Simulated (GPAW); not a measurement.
**O K-edge XANES of O on a Li site (antisite) in Li2O**

What would an atomic-resolution core-loss or X-ray measurement see at and around this defect? System: O on a Li site (antisite) in Li2O.

Calculated with GPAW 26.7.0; X-ray absorption from dipole matrix elements to empty bands, plane-wave PAW PBE.

### Step 1. The structure

The cell holds 24 atoms: 9 O and 15 Li. Its edges and angles: a = 6.520 Å, b = 6.520 Å, c = 6.520 Å, α = 60.0°, β = 60.0°, γ = 60.0°. It derives from Li2O. O on a Li site (antisite), neutral, in a 24-site supercell of Li2O.

Coordinates:

```xyz
24
Lattice="0.0000 4.6100 4.6100 4.6100 0.0000 4.6100 4.6100 4.6100 0.0000" Properties=species:S:1:pos:R:3 pbc="T T T"
O     0.0000    0.0000    0.0000
O     2.3050    2.3050    0.0000
O     2.3050    0.0000    2.3050
O     0.0000    2.3050    2.3050
O     4.6100    2.3050    2.3050
O     2.3050    4.6100    2.3050
O     2.3050    2.3050    4.6100
O     4.6100    4.6100    4.6100
O     3.4575    3.4575    3.4575
Li    5.7625    5.7625    3.4575
Li    5.7625    3.4575    5.7625
Li    3.4575    5.7625    5.7625
Li    8.0675    5.7625    5.7625
Li    5.7625    8.0675    5.7625
Li    5.7625    5.7625    8.0675
Li    8.0675    8.0675    8.0675
Li    1.1525    1.1525    1.1525
Li    3.4575    3.4575    1.1525
Li    3.4575    1.1525    3.4575
Li    1.1525    3.4575    3.4575
Li    5.7625    3.4575    3.4575
Li    3.4575    5.7625    3.4575
Li    3.4575    3.4575    5.7625
Li    5.7625    5.7625    5.7625
```

### Step 2. Relaxation

Bond lengths around the absorber set the edge shape, so the atoms are relaxed before any spectrum.

relax.py reads:

```python
import numpy as np
from ase import Atoms
from ase.parallel import parprint, paropen
from gpaw import GPAW, PW, FermiDirac, Mixer, MixerDif, setup_paths
from ase.optimize import BFGS

atoms = Atoms('O9Li15',
    cell=[[0, 4.61, 4.61],
     [4.61, 0, 4.61],
     [4.61, 4.61, 0]],
    scaled_positions=[[0, 0, 0],
     [0, 0, 0.5],
     [0, 0.5, 0],
     [0.5, 0, 0],
     [0, 0.5, 0.5],
     [0.5, 0, 0.5],
     [0.5, 0.5, 0],
     [0.5, 0.5, 0.5],
     [0.375, 0.375, 0.375],
     [0.375, 0.375, 0.875],
     [0.375, 0.875, 0.375],
     [0.875, 0.375, 0.375],
     [0.375, 0.875, 0.875],
     [0.875, 0.375, 0.875],
     [0.875, 0.875, 0.375],
     [0.875, 0.875, 0.875],
     [0.125, 0.125, 0.125],
     [0.125, 0.125, 0.625],
     [0.125, 0.625, 0.125],
     [0.625, 0.125, 0.125],
     [0.125, 0.625, 0.625],
     [0.625, 0.125, 0.625],
     [0.625, 0.625, 0.125],
     [0.625, 0.625, 0.625]],
    magmoms=[0.0, 0.0, 0.0, 0.0, 0.0, 0.0, 0.0, 0.0, 0.5, 0.0, 0.0, 0.0, 0.0, 0.0, 0.0, 0.0, 0.0, 0.0, 0.0, 0.0, 0.0, 0.0, 0.0, 0.0],
    pbc=True)
atoms.calc = GPAW(legacy_gpaw=True, mode=PW(450, force_complex_dtype=True), xc='PBE', setups={},
    kpts={'size': (3, 3, 3), 'gamma': True}, occupations=FermiDirac(0.08),
    charge=0, mixer=MixerDif(0.05, 8, 50), maxiter=150,
    convergence={'density': 0.0001, 'eigenstates': 1e-6}, txt='relax.txt')
steps = []
opt = BFGS(atoms, logfile='-')
opt.attach(lambda: steps.append([atoms.get_potential_energy(), float(np.linalg.norm(atoms.get_forces(), axis=1).max())]))
done = opt.run(fmax=0.06, steps=35)
out = dict(done=bool(done), steps=steps, frac=atoms.get_scaled_positions().tolist())
import json
with paropen('out.json', 'w') as f:
    json.dump(out, f)
```

Launch:

```bash
$ OMP_NUM_THREADS=1 mpirun -n 4 gpaw python relax.py
```

Numbers of over 12 decimals in the logs are rounded to 6 here.

The program printed:

```text
Input parameters:
  convergence: {density: 0.0001,
                eigenstates: 1e-06}
  kpts: {gamma: True,
         size: (3, 3, 3)}
  maxiter: 150
  mixer: {backend: pulay,
          beta: 0.05,
          method: difference,
          nmaxold: 8,
          weight: 50}
  mode: {ecut: 450.000000,
         force_complex_dtype: True,
         name: pw}
  occupations: {fixmagmom: False,
                name: fermi-dirac,
[...]
23 Li   -0.00684   -0.00684   -0.00684
Step     Time          Energy          fmax
BFGS:    0 02:28:54     -104.046179        2.637100
BFGS:    1 02:29:04     -104.424124        2.025356
BFGS:    2 02:29:25     -105.039561        0.378555
BFGS:    3 02:29:30     -105.054408        0.343999
BFGS:    4 02:29:37     -105.094707        0.299390
BFGS:    5 02:29:52     -105.121524        0.241487
BFGS:    6 02:30:05     -105.129807        0.089954
BFGS:    7 02:30:11     -105.130908        0.041366
[key lines of the parts left out:]
Converged after 9 iterations.
Dipole moment: (9.355065, 9.355065, 9.355065) |e|*Ang
Free energy:   -105.130908
Fermi level: 2.21961
```

Elapsed: 1.7 min, on 4 MPI ranks of AMD EPYC 9R45, shared host; peak memory 0.31 GiB.

In 7 steps the energy fell by 1084 meV (energies extrapolated to zero smearing) and the largest force to 0.041 eV/Å. Atom 5 (O; the text counts from 1, the script from 0) is among those that moved most, by 0.17 Å.

### Step 3. The field without a hole

The ground state comes first: it tells whether the system has a gap, which decides how the excited electron is treated.

scf.py reads:

```python
import numpy as np
from ase import Atoms
from ase.parallel import parprint, paropen
from gpaw import GPAW, PW, FermiDirac, Mixer, MixerDif, setup_paths
from gpaw.test import gen
setup_paths.insert(0, '.')
gen('O', name='nch1s', xcname='PBE', corehole=(1, 0, 0), write_xml=True)
from gpaw.mpi import world
world.barrier()

atoms = Atoms('O9Li15',
    cell=[[0, 4.61, 4.61],
     [4.61, 0, 4.61],
     [4.61, 4.61, 0]],
    scaled_positions=[[0.0012193, 0.0012193, 0.0012193],
     [0.0012219, 0.0012219, 0.4963697],
     [0.0012219, 0.4963697, 0.0012219],
     [0.4963697, 0.0012219, 0.0012219],
     [0.967884, 0.5108254, 0.5108254],
     [0.5108254, 0.967884, 0.5108254],
     [0.5108254, 0.5108254, 0.967884],
     [0.5104771, 0.5104771, 0.5104771],
     [0.3748455, 0.3748455, 0.3748455],
     [0.3727128, 0.3727128, 0.8772736],
     [0.3727128, 0.8772736, 0.3727128],
     [0.8772736, 0.3727128, 0.3727128],
     [0.3726869, 0.8773004, 0.8773004],
     [0.8773004, 0.3726869, 0.8773004],
     [0.8773004, 0.8773004, 0.3726869],
     [0.8749929, 0.8749929, 0.8749929],
     [0.1250095, 0.1250095, 0.1250095],
     [0.137986, 0.137986, 0.6120352],
     [0.137986, 0.6120352, 0.137986],
     [0.6120352, 0.137986, 0.137986],
     [0.1379576, 0.6120575, 0.6120575],
     [0.6120575, 0.1379576, 0.6120575],
     [0.6120575, 0.6120575, 0.1379576],
     [0.6249764, 0.6249764, 0.6249764]],
    magmoms=[0.0, 0.0, 0.0, 0.0, 0.0, 0.0, 0.0, 0.0, 0.5, 0.0, 0.0, 0.0, 0.0, 0.0, 0.0, 0.0, 0.0, 0.0, 0.0, 0.0, 0.0, 0.0, 0.0, 0.0],
    pbc=True)
atoms.calc = calc = GPAW(legacy_gpaw=True, mode=PW(450, force_complex_dtype=True), xc='PBE', setups={8: 'nch1s'},
    kpts={'size': (3, 3, 3), 'gamma': True}, occupations=FermiDirac(0.05),
    charge=0, mixer=MixerDif(0.05, 8, 50), maxiter=150,
    convergence={'density': 0.0001, 'eigenstates': 1e-6}, txt='scf.txt')
energy = atoms.get_potential_energy() + calc.get_reference_energy()
ef = calc.get_fermi_level()
out = dict(energy=energy, fermi=ef, forces=atoms.get_forces().tolist(), magmoms=atoms.get_magnetic_moments().tolist())
parprint(f'all-electron energy {energy:.4f} eV, Fermi level {ef:.4f} eV')
ev = np.array([[calc.get_eigenvalues(k, s) for k in range(len(calc.get_ibz_k_points()))] for s in range(calc.get_number_of_spins())])
out['homo'], out['lumo'], out['counts'] = ev[ev < ef].max(), ev[ev > ef].min(), sorted(set((ev < ef).sum((0, 2)).tolist()))
out['filled'] = (ev[:, 0] < ef).sum(1).tolist()
import json
with paropen('out.json', 'w') as f:
    json.dump(out, f)
```

Launch:

```bash
$ OMP_NUM_THREADS=1 mpirun -n 4 gpaw python scf.py
```

The program printed:

```text
Input parameters:
  convergence: {density: 0.0001,
                eigenstates: 1e-06}
  kpts: {gamma: True,
         size: (3, 3, 3)}
  maxiter: 150
  mixer: {backend: pulay,
          beta: 0.05,
          method: difference,
          nmaxold: 8,
          weight: 50}
  mode: {ecut: 450.000000,
         force_complex_dtype: True,
         name: pw}
  occupations: {fixmagmom: False,
                name: fermi-dirac,
                width: 0.05}
  setups: {8: nch1s}
  xc: PBE

Initialize ...

[... PAW data sets ...]

Reference energy: -21409.488128  # eV

Spin-polarized calculation.
Initial magnetic moment: 0.500000

[... convergence settings ...]
Symmetries present (total): 6
  [... symmetry matrices ...]

27 k-points: 3 x 3 x 3 Monkhorst-Pack grid
6 k-points in the irreducible part of the Brillouin zone
       k-points in crystal coordinates                weights
   0:     0.00000000    0.00000000    0.00000000          1/27
   1:     0.33333333    0.00000000   -0.33333333          6/27
   2:     0.33333333    0.00000000    0.00000000          6/27
   3:     0.33333333    0.33333333   -0.33333333          6/27
   4:     0.33333333    0.33333333    0.00000000          6/27
   5:     0.33333333    0.33333333    0.33333333          2/27

Wave functions: Plane wave expansion
  Cutoff energy: 450.000 eV
  Number of coefficients (min, max): 4228, 4279
  Pulay-stress correction: 0.000000 eV/Ang^3 (de/decut=0.000000)
  Using FFTW library
  Wavefunction extrapolation:
    Improved wavefunction reuse through dual PAW basis

Occupation numbers: Fermi-Dirac:
  width: 0.0500  # eV

Eigensolver
   Davidson(niter=2)

Densities:
  Coarse grid: 32*32*32 grid
  Fine grid: 64*64*64 grid
  Total Charge: 0.000000

Density mixing:
  Method: difference
  Backend: pulay
  Linear mixing parameter: 0.05
  old densities: 8
  Width of damping distribution: 1.1
  Damping of long wavelength oscillations: 50

[... Hamiltonian set-up ...]
Number of atoms: 24
Number of atomic orbitals: 96
Number of bands in calculation: 46
Number of valence electrons: 69
Bands to converge: occupied

... initialized

Initializing position-dependent things.

Density initialized from atomic densities
Creating initial wave functions:
  46 bands from LCAO basis set

                                Li
                         Li
                       O
                          LO
                   Li    Li    Li
                  Li   Li   O
                      O
                   Li    Li
            Li    O    Li
                Li
        O
                  Li
           LiO
              O
       O

Atomic positions and initial magnetic moments

Positions:
   0 O      0.011242    0.011242    0.011242    ( 0.0000,  0.0000,  0.0000)
   1 O      2.293897    2.293897    0.011266    ( 0.0000,  0.0000,  0.0000)
   2 O      2.293897    0.011266    2.293897    ( 0.0000,  0.0000,  0.0000)
   3 O      0.011266    2.293897    2.293897    ( 0.0000,  0.0000,  0.0000)
   4 O      4.709810    6.816850    6.816850    ( 0.0000,  0.0000,  0.0000)
   5 O      6.816850    4.709810    6.816850    ( 0.0000,  0.0000,  0.0000)
   6 O      6.816850    6.816850    4.709810    ( 0.0000,  0.0000,  0.0000)
[...]
21 Li     3.457570    5.643170    3.457570    ( 0.0000,  0.0000,  0.0000)
  22 Li     3.457570    3.457570    5.643170    ( 0.0000,  0.0000,  0.0000)
  23 Li     5.762282    5.762282    5.762282    ( 0.0000,  0.0000,  0.0000)

Unit cell:
           periodic     x           y           z      points  spacing
  1. axis:    yes    0.000000    4.610000    4.610000    32     0.1663
  2. axis:    yes    4.610000    0.000000    4.610000    32     0.1663
  3. axis:    yes    4.610000    4.610000    0.000000    32     0.1663

  Lengths:   6.519525   6.519525   6.519525
  Angles:   60.000000  60.000000  60.000000

Effective grid spacing dv^(1/3) = 0.1815

[...]
iter:  33  -105.130696c  -7.30c -3.28    +3.0000
iter:  34  -105.130706c  -7.27c -3.32    +3.0000
iter:  35  -105.130704c  -7.63c -3.32    +3.0000
[...]
iter:  41  -105.130608c  -6.12c -3.61    +3.0000
iter:  42  -105.130553c  -6.67c -3.84    +3.0000
iter:  43  -105.130633c  -6.35c -3.89    +3.0000
iter:  44  -105.130637c  -6.40c -4.04c   +3.0000

Converged after 44 iterations.

Dipole moment: (9.355873, 9.355873, 9.355873) |e|*Ang

Total magnetic moment: (0.000000, 0.000000, 2.999976)
Local magnetic moments:
   0 O  ( 0.000000,  0.000000, -0.000221)
   1 O  ( 0.000000,  0.000000, -0.000268)
   2 O  ( 0.000000,  0.000000, -0.000268)
   3 O  ( 0.000000,  0.000000, -0.000268)
   4 O  ( 0.000000,  0.000000,  0.247207)
   5 O  ( 0.000000,  0.000000,  0.247207)
   6 O  ( 0.000000,  0.000000,  0.247207)
   7 O  ( 0.000000,  0.000000,  0.246341)
   8 O  ( 0.000000,  0.000000,  0.913254)
   9 Li ( 0.000000,  0.000000, -0.001197)
  10 Li ( 0.000000,  0.000000, -0.001197)
  11 Li ( 0.000000,  0.000000, -0.001197)
  12 Li ( 0.000000,  0.000000, -0.001189)
  13 Li ( 0.000000,  0.000000, -0.001189)
  14 Li ( 0.000000,  0.000000, -0.001189)
  15 Li ( 0.000000,  0.000000,  0.000168)
[...]
21 Li ( 0.000000,  0.000000, -0.005603)
  22 Li ( 0.000000,  0.000000, -0.005603)
  23 Li ( 0.000000,  0.000000,  0.064500)

Energy contributions relative to reference atoms: (reference = -21409.488128)

Kinetic:       +102.437755
Potential:      -80.358912
External:        +0.000000
XC:            -126.958735
Entropy (-ST):   -0.000015
Local:           -0.250738
SIC:             +0.000000
--------------------------
Free energy:   -105.130645
Extrapolated:  -105.130637

Spin contamination: 0.072243 electrons
Showing only first 2 kpts
                      Up                     Down
 Kpt  Band  Eigenvalues  Occupancy  Eigenvalues  Occupancy
  0    32      1.23855    1.00000      1.52427    1.00000
  0    33      1.47711    1.00000      2.83736    0.00000
  0    34      1.47880    1.00000      2.84766    0.00000
  0    35      1.47880    1.00000      2.84766    0.00000

  1    32      1.16347    1.00000      1.40119    1.00000
  1    33      1.29776    1.00000      2.76500    0.00001
  1    34      1.59901    0.99999      3.20153    0.00000
  1    35      1.65125    0.99998      3.28123    0.00000

Fermi level: 2.20478

Gap: 1.081 eV
Transition (v -> c):
  (s=0, k=1, n=35, [0.33, 0.00, -0.33]) -> (s=1, k=4, n=33, [0.33, 0.33, 0.00])
Direct/indirect transitions are different
Direct gap: 1.114 eV
Transition at: (s=0->1, k=1, n=35, [0.33, 0.00, -0.33])

Forces in eV/Ang:
  0 O    -0.01070   -0.01070   -0.01070
  1 O     0.01428    0.01428   -0.01127
  2 O     0.01428   -0.01127    0.01428
  3 O    -0.01127    0.01428    0.01428
  4 O    -0.01030    0.00453    0.00453
  5 O     0.00453   -0.01030    0.00453
  6 O     0.00453    0.00453   -0.01030
[...]
21 Li   -0.00205    0.01053   -0.00205
 22 Li   -0.00205   -0.00205    0.01053
 23 Li   -0.00682   -0.00682   -0.00682
Scalar-relativistic atomic PBE calculation for O (Oxygen, Z=8)
Core hole in 1s state (1s occupation: 2.0)
300 radial gridpoints.
|------------------------------------------------|
|------------------------------------------------|
[... the atom generator's iteration count ...]

Energy contributions:
-------------------------
Kinetic:      +74.889487
XC:            -8.275248
Potential:   -141.614183
-------------------------
Total:        -74.999944

state      eigenvalue         ekin         rmax
-----------------------------------------------
1s^2.0 :   -18.913699    29.145489        0.129
2s^2.0 :    -0.880545     3.220963        0.871
2p^4.0 :    -0.331818     2.539146        0.819
-----------------------------------------------
(units: Bohr and Hartree)

Generating PAW setup
Kinetic energy of the core from tauc = 58.337696
Cutoffs:
rc(s)=1.300
rc(p)=1.130
rc(d)=1.170
rc(vbar)=1.300
rc(comp)=1.260
rc(nct)=1.300

Kinetic energy of the core states: 58.290978
Charge: 0.0
Core electrons: 2.0
Valence electrons: 6.0
Pseudo-core charge: 0.000736
Shape function alpha=6.299
Pseudo-electron charge 5.680117
state    eigenvalue         norm
--------------------------------
2s(2) :    -0.880545     1.081993
*s    :     0.119455
2p(4) :    -0.331818     0.878848
*p    :     0.668182
*d    :     0.000000
--------------------------------

Diagonalizing with gridspacing h=0.050

state   all-electron     PAW
-------------------------------
2s:      -0.880545    -0.881653
2p:      -0.331818    -0.335594
*d:                    0.049820
*f:                    0.077145
-------------------------------
all-electron energy -21514.6188 eV, Fermi level 2.2048 eV
```

The job ended after 31 s (4 MPI ranks; peak memory 0.3 GiB; 2.1 min of CPU time).

The mesh shows a gap of 1.08 eV. The excited electron is kept all the same, which keeps the cell neutral.

Site moments (μB): 0.00, 0.00, 0.00, 0.00, 0.25, 0.25, 0.25, 0.25, 0.91, 0.00, 0.00, 0.00, 0.00, 0.00, 0.00, 0.00.

### Step 4. Cell without a hole, the energy reference

The photon energy needs a difference of total energies, so the cell and mesh of the coming hole run are first run without a hole.

Edit scf.py of step 3 so:

```diff
@@ -41,3 +41,3 @@
 atoms.calc = calc = GPAW(legacy_gpaw=True, mode=PW(450, force_complex_dtype=True), xc='PBE', setups={8: 'nch1s'},
-    kpts={'size': (3, 3, 3), 'gamma': True}, occupations=FermiDirac(0.05),
+    kpts={'size': (3, 3, 3), 'gamma': True}, occupations=FermiDirac(0.02),
     charge=0, mixer=MixerDif(0.05, 8, 50), maxiter=150,
```

The program printed:

```text
Input parameters:
  convergence: {density: 0.0001,
                eigenstates: 1e-06}
  kpts: {gamma: True,
         size: (3, 3, 3)}
  maxiter: 150
  mixer: {backend: pulay,
          beta: 0.05,
          method: difference,
          nmaxold: 8,
          weight: 50}
  mode: {ecut: 450.000000,
         force_complex_dtype: True,
         name: pw}
  occupations: {fixmagmom: False,
                name: fermi-dirac,
[...]
--------------------------------
2s(2) :    -0.880545     1.081993
*s    :     0.119455
2p(4) :    -0.331818     0.878848
*p    :     0.668182
*d    :     0.000000
--------------------------------

Diagonalizing with gridspacing h=0.050

state   all-electron     PAW
-------------------------------
2s:      -0.880545    -0.881653
2p:      -0.331818    -0.335594
*d:                    0.049820
*f:                    0.077145
-------------------------------
all-electron energy -21514.6176 eV, Fermi level 2.1743 eV
[key lines of the parts left out:]
Converged after 63 iterations.
Dipole moment: (9.355508, 9.355508, 9.355508) |e|*Ang
Free energy:   -105.129494
Fermi level: 2.17430
```

It took 41 s on 4 MPI ranks; peak memory 0.3 GiB; 2.7 min of CPU time.

Reference energy: -21514.618 eV with the cores included.

[end of part 1 of 3]

[Banner, clock and machine lines of the logs are left out without a mark of their own.]

[Logs are printed without paths, hosts, clocks, repeated set-up lines and the standing remarks that a program may print on its own settings, such as how far it seeks lower states.]

[Hosts, paths, dates, database ids (printed as entryN), source tags and the programs' standing remarks are cut or masked in the printed files.]

[Lists of maxima count a maximum above −3 eV only where it reaches 4 % of the highest in the window and stands out from its surroundings by 2 % of it (1.5 % where it reaches 55 %); shoulders and weaker maxima are passed over, and of the rest the first, up to two pre-edge ones and the few strongest are named.]
